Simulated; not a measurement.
# Charge state 0 of V_Mg in MgO (Fm-3m), part 2 of 3

Aim: the structure, spin and electronic states of V_Mg in MgO (Fm-3m) with charge 0. The model is a cell of 64 host atoms with 1 Mg taken out.

Plane-wave PAW DFT, PBEsol; relaxation and single points of a defect supercell.

So far: The starting structure; Relaxing the atoms, PBEsol.

### 2. Relaxing the atoms, PBEsol (continued)

Level of this step: plane-wave PAW DFT, PBEsol; relaxation of all atoms of a defect supercell.

Step by step:

```tsv
step	energy less that of the first step (eV)	largest force component (eV/Å)
1	0.0000	1.5027
2	-1.1137	0.7848
3	-1.7420	0.1878
4	-1.7532	0.0094
5	-1.7532	0.0096
```

The atoms that moved most (Å, from the sites as typed, ahead of the random displacement, the mean shift of all atoms taken out):

```tsv
atom	dx	dy	dz	length
O61	0.000	0.116	0.000	0.116
O62	0.116	0.000	0.000	0.116
O53	0.000	0.000	-0.116	0.116
O46	0.000	-0.116	0.000	0.116
O60	0.000	0.000	0.116	0.116
O31	-0.116	0.000	0.000	0.116
Mg50	0.000	-0.050	0.050	0.071
Mg59	-0.050	-0.050	0.000	0.071
```

The largest force component ends at 0.0096 eV/Å, within the tolerance of 0.01 eV/Å. The energy fell by 1.75 eV, counted from the randomly displaced start.

The atoms nearest to the centre after the run:

```tsv
atom	distance (Å)
O46	2.217
O53	2.218
O62	2.219
O31	2.227
O60	2.228
O61	2.230
Mg34	2.902
Mg44	2.902
Mg51	2.903
Mg12	2.908
Mg42	2.909
Mg19	2.909
Mg58	2.910
Mg50	2.910
Mg59	2.911
Mg27	2.916
```

### 3. Levels and charges at this geometry

This run also reports how far each state near the gap is spread, and the spin density at the nuclei.

File q0_M2.point/input.yaml:

```yaml
crystal:
  checkpoint: "../q0_M2.relax_smeared.run"
  host: checkpoint
basis:
  ecutwfc: 420
  xc_grid: 2
hamiltonian:
  xc: pbesol
kpoints:
  mp_grid: { grid: [1, 1, 1] }
magnetization:
  spin_polarized: true
  initial_magnetization: 2
  spin_locking: { lock_magnetization: hard }
scf:
  occupations: { method: fermi_dirac, width: 0.01 }
  max_iter: 60
output:
  forces: true
  eigenvalues: true
  charged_corrections:
    epsilon: 3.25
    static_epsilon: 10.36
    defect_position: [0.5, 0.5, 0.5]
  eigenstates: { localisation: true }
  populations: true
  efg: {}
  band_densities: [{ bands: [v1, v1] }, { bands: [c1, c1] }]
  write_density: true
  write_potential: true
  volumetric_format: npy
checkpoint:
  read: "../q0_M2.relax_smeared.run"
  write: "../q0_M2.point.run"
  compress: false
  write_wavefunctions: false
  write_every: 100000
```

Command:

```console
> dft run input.yaml --threads 4 --pin off --max-ram 9420MiB --backend cpu --events-out ev --progress --plain --runs-dir out
```

Numbers of over 12 decimals in the logs are rounded to 6 here.

The program printed:

```text
[...]
crystal.checkpoint: the structure is that of <dir>, a `relax` run, at its step 5: its result, under pbesol at a charge of 0 e; 63 atoms read, 0 with a starting moment; crystal.structure_sha256 for this input is
[...]
Crystal: 63 atoms, lattice volume = 598.645 Å³
Basis set: ecut = 420 eV, 11753 PW (Γ), exchange–correlation on 120×120×120 points (8 copies of the dense FFT grid, shifted against one another)
Bands: 315, of which v1, the nominal top of the filled ones, is band 251 counted from 1 (250 counted from 0)
Symmetry: 1 space group operations
[...]
k-points: 1
[...]
Starting moments: Σ|m| = 2 μB on 63 of 63 sites; this step starts from the density that it was given
[...]
SCF iter   1: F=—  HF=-77306.878826 eV  |F-HF|=—  |Δ(HF+E_count)|=         —  Δρ=2.08e-6 (↑1.99e-6 ↓2.08e-6)  dr2=5.85e-8  dr2_m=3.96e-9  M=2.000 μB ∫|m|=2.196 μB  β_m=0.30  ethr=3.68e-11  ⟨swp⟩=3.0  Hψ=1550  notcnv=0
[...]
SCF iter   2: F=-77306.878826 eV  HF=-77306.878826 eV  |F-HF|=4.39e-9  |Δ(HF+E_count)|=   7.79e-9  Δρ=1.58e-6 (↑1.50e-6 ↓1.58e-6)  dr2=3.52e-8  dr2_m=2.38e-9  M=2.000 μB ∫|m|=2.196 μB  ethr=1.16e-11  ⟨swp⟩=7.0  Hψ=3064  notcnv=0
SCF 1 converged in 2 iterations: F = -77306.878826 eV  dr2 = 3.52e-8
[...]
SCF converged after 2 iterations
Magnetization: 2.0000 μB (252.0000 up, 250.0000 down)
Absolute magnetization: 2.1975 μB (∫|ρ↑−ρ↓|, with the PAW one-centre terms)
[...]
Per-site moments (μB) at R_I (Å): [(-0.00022288, 0.867297), (-0.000448255, 0.865896), (-0.000447668, 0.865844), [... 60 left out ...]
Free energy (F): -77306.878826 eV
[...]
Internal energy: -77306.859730 eV  (E = F + TS)
E sigma→0 (E₀):  -77306.869278 eV
Entropy (-TS):   -0.019095 eV (-0.303 meV/atom)
Fermi energy:    7.758452 (↑ 10.014497, ↓ 7.758452) eV
[...]
--- Forces (eV/Å), atoms counted from 1 ---
  atom   1  Mg    -0.00081251    -0.00175610     0.00118492
  atom   2  Mg     0.00072821    -0.00072835     0.00159374
  [... 9 atoms left out ...]
  atom  12  Mg     0.00370281     0.00350517     0.00079120
  [... 18 atoms left out ...]
  atom  31  O     -0.00147046     0.00208783    -0.00196603
  [... 2 atoms left out ...]
  atom  34  Mg     0.00046336    -0.00292223     0.00589169
  [... 9 atoms left out ...]
  atom  44  Mg    -0.00047964    -0.00052593    -0.00080810
  [... 1 atom left out ...]
  atom  46  O     -0.00124936     0.00120012    -0.00025296
  [... 4 atoms left out ...]
  atom  51  Mg     0.00109519    -0.00112543     0.00064270
  [... 1 atom left out ...]
  atom  53  O     -0.00067473    -0.00035805     0.00092783
  [... 6 atoms left out ...]
  atom  60  O     -0.00038326    -0.00102154     0.00055313
  atom  61  O      0.00042590    -0.00379498     0.00042668
  atom  62  O     -0.00587057     0.00073307    -0.00187508
  [... 1 atom left out ...]
  max |Σ_I F_I| component: 6.66e-5 eV/Å
--- PAW observables at the nuclei: V_zz in 10²¹ V/m², potentials from the cell's mean, atoms counted from 1 ---
  [... 22 lines on atoms farther from the defect left out ...]
  atom  12  Mg V_zz =    -0.277969   η = 0.0596   by run symmetry: allowed
            electrostatic potential = -1104.144430 V   contact ρ = 7761.991467 e/Å³   contact ρ_s (e/Å³): all electrons -0.056208, valence -0.054511
  [... 36 lines on atoms farther from the defect left out ...]
  atom  31  O  V_zz =    -1.117901   η = 0.0023   by run symmetry: allowed
[...]
atom  34  Mg V_zz =    -0.278965   η = 0.0673   by run symmetry: allowed
[...]
atom  44  Mg V_zz =    -0.279599   η = 0.0685   by run symmetry: allowed
[...]
atom  46  O  V_zz =    -1.136955   η = 0.0036   by run symmetry: allowed
[...]
atom  51  Mg V_zz =    -0.278981   η = 0.0798   by run symmetry: allowed
[...]
atom  53  O  V_zz =    -1.171861   η = 0.0046   by run symmetry: allowed
[...]
atom  60  O  V_zz =    -1.136729   η = 0.0040   by run symmetry: allowed
[...]
atom  61  O  V_zz =    -1.160402   η = 0.0081   by run symmetry: allowed
[...]
atom  62  O  V_zz =    -1.161333   η = 0.0016   by run symmetry: allowed
[...]
--- Band table (eV) ---
[...]
--- Löwdin populations: 63 sites ---
  site symbol       q [e]    m [muB]
     0     Mg      8.4713    -0.0013
     1     Mg      8.4697    -0.0019
  [... 9 atoms left out ...]
    11     Mg      8.4651    -0.0033
  [... 18 atoms left out ...]
    30      O      7.3070     0.1338
  [... 2 atoms left out ...]
    33     Mg      8.4652    -0.0032
  [... 9 atoms left out ...]
    43     Mg      8.4651    -0.0032
  [... 1 atom left out ...]
    45      O      7.3074     0.1333
  [... 4 atoms left out ...]
    50     Mg      8.4652    -0.0032
  [... 1 atom left out ...]
    52      O      7.3084     0.1317
  [... 6 atoms left out ...]
    59      O      7.3073     0.1334
    60      O      7.3081     0.1322
    61      O      7.3082     0.1321
  [... 1 atom left out ...]
  spilling = 0.009146 (of n_electrons = 502.000000)
--- Band densities, each state counted as filled ---
  window                                       electrons  max residual (eV)  cut levels
  bands: [v1, v1]                    1.000000 + 1.000000             6.4e-9           2
  bands: [c1, c1]                    1.000000 + 1.000000             6.4e-9           2
```

Run time: 12 s. Hardware: 4 threads of Arm Neoverse V2, shared host; peak memory 1.2 GiB; 45 s of CPU time.

States next to the filling edge at the first k-point, on the run's own zero (eigenstates.tsv). The participation number counts the atoms that a state is spread over, of 63; bands count from 0.

```tsv
spin	band	energy (eV)	occupation	participation	largest share on	share
down	246	7.195	1.00	9.4	O47	0.12
down	247	7.607	1.00	8.0	O53	0.20
down	248	7.607	1.00	8.0	O62	0.22
down	249	7.765	0.34	24.4	O60	0.10
down	250	7.765	0.33	24.6	O46	0.10
down	251	7.766	0.33	24.4	O31	0.10
down	252	12.403	0.00	62.5	Mg3	0.02
down	253	15.421	0.00	49.5	O8	0.03
down	254	15.599	0.00	56.2	O6	0.03
down	255	15.599	0.00	54.2	O7	0.03
down	256	15.599	0.00	48.7	O13	0.05
up	246	7.069	1.00	16.3	O60	0.13
up	247	7.403	1.00	8.3	O62	0.20
up	248	7.403	1.00	8.3	O53	0.21
up	249	7.637	1.00	29.6	O62	0.07
up	250	7.637	1.00	29.6	O61	0.07
up	251	7.637	1.00	29.6	O53	0.07
up	252	12.381	0.00	62.5	Mg2	0.02
up	253	15.420	0.00	49.5	O8	0.03
up	254	15.592	0.00	55.7	O5	0.03
up	255	15.592	0.00	51.1	O6	0.05
up	256	15.592	0.00	53.5	O7	0.04
```

Löwdin populations of the atoms near the centre, and their excess over far atoms of the same element, which can also hold differences between inequivalent host sites (the log counts sites from 0):

```tsv
atom	distance from the centre (Å)	electrons	excess
O46	2.22	7.307	-0.039
O53	2.22	7.308	-0.038
O62	2.22	7.308	-0.038
O31	2.23	7.307	-0.039
O60	2.23	7.307	-0.039
O61	2.23	7.308	-0.038
Mg34	2.90	8.465	-0.005
Mg44	2.90	8.465	-0.005
```

The largest moments in the atoms' spheres: O31 0.11, O60 0.11, O46 0.11, O61 0.11, O62 0.11, O53 0.11 μB.

Isotropic hyperfine couplings from the contact spin densities (Fermi contact term with core polarisation, no dipolar part), the largest:

```tsv
atom	isotope	distance from the centre (Å)	contact spin density (e/Å³)	A (MHz)
Mg25	25Mg	4.21	-0.0805	1.6
Mg41	25Mg	4.21	-0.0804	1.6
Mg49	25Mg	4.21	-0.0803	1.6
O31	17O	2.23	0.0361	-1.6
O60	17O	2.23	0.0360	-1.6
O46	17O	2.22	0.0359	-1.6
O61	17O	2.23	0.0356	-1.6
O62	17O	2.22	0.0355	-1.6
O53	17O	2.22	0.0354	-1.6
Mg12	25Mg	2.91	-0.0562	1.1
```

Spin density in the ac plane at fractional y = 0.500, through the centre, with atoms of Mg and O within 0.45 Å of it.

Ten even steps from '0' (0.00 e/Å³) to '9' (0.16 e/Å³), each cell a mean:
```
000013420000000013520000
000001100000000001100000
000000000000000000000000
000000000002310000000000
310000000016930000000002
530000000016940000000015
420000000015730000000013
100000000001210000000000
000000000000000000000000
000000000000000000000000
000024420000000013431000
000159950000000028992000
000146630000000015662000
000011100000000001110000
000000000000000000000000
000000000000000000000000
210000000003520000000002
530000000017940000000014
420000000016940000000013
100000000013520000000001
000000000000100000000000
000000000000000000000000
000002310000000002310000
000014520000000014530000
```
Columns run along a (8.4 Å), rows up along c (8.4 Å). Atoms in or near the plane, at fractional coordinates: Mg at (0.00, 0.00), Mg at (0.26, 0.26), O at (0.00, 0.25), O at (0.25, 0.00), Mg at (0.00, 0.50), Mg at (0.26, 0.74), O at (0.00, 0.75), O at (0.24, 0.50), Mg at (0.50, 0.00), Mg at (0.74, 0.26), O at (0.50, 0.24), O at (0.75, 0.00), Mg at (0.74, 0.74), O at (0.50, 0.76) and more.

Valence density in the ac plane at fractional y = 0.500, through the centre, with atoms of Mg and O within 0.45 Å of it. It is the smooth field of the valence electrons, not physical close to the nuclei.

Ten steps, logarithmic in the rise over the least value, from '_' (0 e/Å³) to '@' (23 e/Å³), each cell a mean:
```
%%**::::==****++--..--%%%%**..::==****++--..--##
==::....::====--......--==::....::====--::....--
....____..::::....__..::::....__..::::....__....
--::..____..::..__..::====--........::..__..::--
**==::....++**==..::==****++::..::****--....--++
##**--..--%%@@%%--::==**##**--..++@@@@**..::==**
**++--..--%%@@##::..--++**++::..++%%@@++..::==**
==--::....==++--....::----::..__::==++::....::==
::....__........______......______........__....
::..__..::----::..______________..::----........
##++..::==**++==..____________..::++**++--..::**
@@##::--++####++::____________..--**##**==::==%%
@@**::::++****==::____________..--++****--::==%%
==::....--====--..______________::--====::....--
....__....::::..________________....::....__....
--::..__..::--::____..::::....__..::--..__..::--
**==::..::**%%**....--==++==::..==##%%==....--++
##++--..--%%@@%%--::==**##++--..++@@@@**::::==**
**++--..::##%%**::::==**##++--..==##%%++..::==**
==--::..__::--::....--++++==::....::--..__..::==
::....__........__....::::::..__........____..::
::..__..::----::..__..::::..__..::----::..__..::
##++....--++**==::..::**##++....--++**==::..::**
@@##::::==**##**--..==@@@@##::::==**##**--..==@@
```
Columns run along a (8.4 Å), rows up along c (8.4 Å). Atoms in or near the plane, at fractional coordinates: Mg at (0.00, 0.00), Mg at (0.26, 0.26), O at (0.00, 0.25), O at (0.25, 0.00), Mg at (0.00, 0.50), Mg at (0.26, 0.74), O at (0.00, 0.75), O at (0.24, 0.50), Mg at (0.50, 0.00), Mg at (0.74, 0.26), O at (0.50, 0.24), O at (0.75, 0.00), Mg at (0.74, 0.74), O at (0.50, 0.76) and more.

Electrostatic potential energy in the ac plane at fractional y = 0.500, through the centre, with atoms of Mg and O within 0.45 Å of it. With pseudopotentials it is smooth inside the atoms' cores, unlike the true potential.

Ten even steps from '_' (-69 eV) to '@' (15 eV), each cell a mean:
```
..==##@@##====**@@%%**::..==%%@@##====++%%%%**::
**##%%@@@@####%%@@@@%%****##%%@@@@####%%@@@@%%**
%%%%@@@@@@@@@@@@@@@@@@%%%%%%@@@@@@@@@@@@@@@@@@%%
%%@@@@@@%%%%%%%%@@@@@@%%##%%@@@@%%%%%%%%@@@@@@%%
++**@@@@##++--++%%@@##====**@@%%##==--**%%@@%%++
::++%%%%**..__::##@@##----++%%%%++____==%%@@##--
==**%%%%##::__--##@@%%++++**@@%%++..__==%%@@##==
##%%@@@@%%**++**%%@@@@@@%%@@@@@@##++++##%%@@@@##
@@@@@@@@@@%%%%%%@@@@@@@@@@@@@@@@@@%%%%%%@@@@@@@@
##%%@@@@@@%%%%@@@@@@@@@@@@@@@@@@@@@@%%@@@@@@%%%%
::++%%@@##++++%%@@@@@@@@@@@@@@@@@@**++**%%%%##==
__--##%%++----**@@@@@@@@@@@@@@@@%%++--==##%%**..
..==%%%%**====##@@@@@@@@@@@@@@@@%%++==++%%%%**::
++##%%@@%%####@@@@@@@@@@@@@@@@@@@@%%##%%@@@@%%**
%%@@@@@@@@@@@@@@@@@@@@@@@@@@@@@@@@@@@@@@@@@@@@%%
%%@@@@@@%%######%%@@@@@@@@@@@@@@%%####%%@@@@@@%%
++##@@@@##--::==##@@@@##**%%@@%%**--::++%%@@%%**
--++%%%%**..__::##@@##==--++%%%%++____--%%@@##==
--++%%%%##--..==##@@##==--++%%%%**::..++%%@@##==
##%%@@@@%%##**##%%@@%%****##@@@@%%##**%%%%@@@@##
@@@@@@@@@@%%%%@@@@@@@@%%%%@@@@@@@@%%%%@@@@@@@@@@
##%%@@@@@@%%%%@@@@@@%%####%%@@@@@@%%%%@@@@@@%%##
--++%%@@%%++++##@@%%##==--++%%@@%%**++**@@%%##==
__--##@@##----++%%%%++____::##@@##==::++%%%%++__
```
Columns run along a (8.4 Å; values clipped at the 3rd and 97th percentile), rows up along c (8.4 Å). Atoms in or near the plane, at fractional coordinates: Mg at (0.00, 0.00), Mg at (0.26, 0.26), O at (0.00, 0.25), O at (0.25, 0.00), Mg at (0.00, 0.50), Mg at (0.26, 0.74), O at (0.00, 0.75), O at (0.24, 0.50), Mg at (0.50, 0.00), Mg at (0.74, 0.26), O at (0.50, 0.24), O at (0.75, 0.00), Mg at (0.74, 0.74), O at (0.50, 0.76) and more.

(Part 2 of 3 ends here.)

[Logs are printed without paths, hosts, clocks, repeated set-up lines and the standing remarks that a program may print on its own settings, such as how far it seeks lower states.]

[Hosts, paths, dates, database ids (printed as entryN), source tags and the programs' standing remarks are cut or masked in the printed files.]

[A defect's name tells the site on which it was built; relaxed atoms can leave that site.]

[For some hosts the program warned that the k-mesh of the response run may be too coarse for force constants and the static dielectric constant; such warnings are not shown here.]
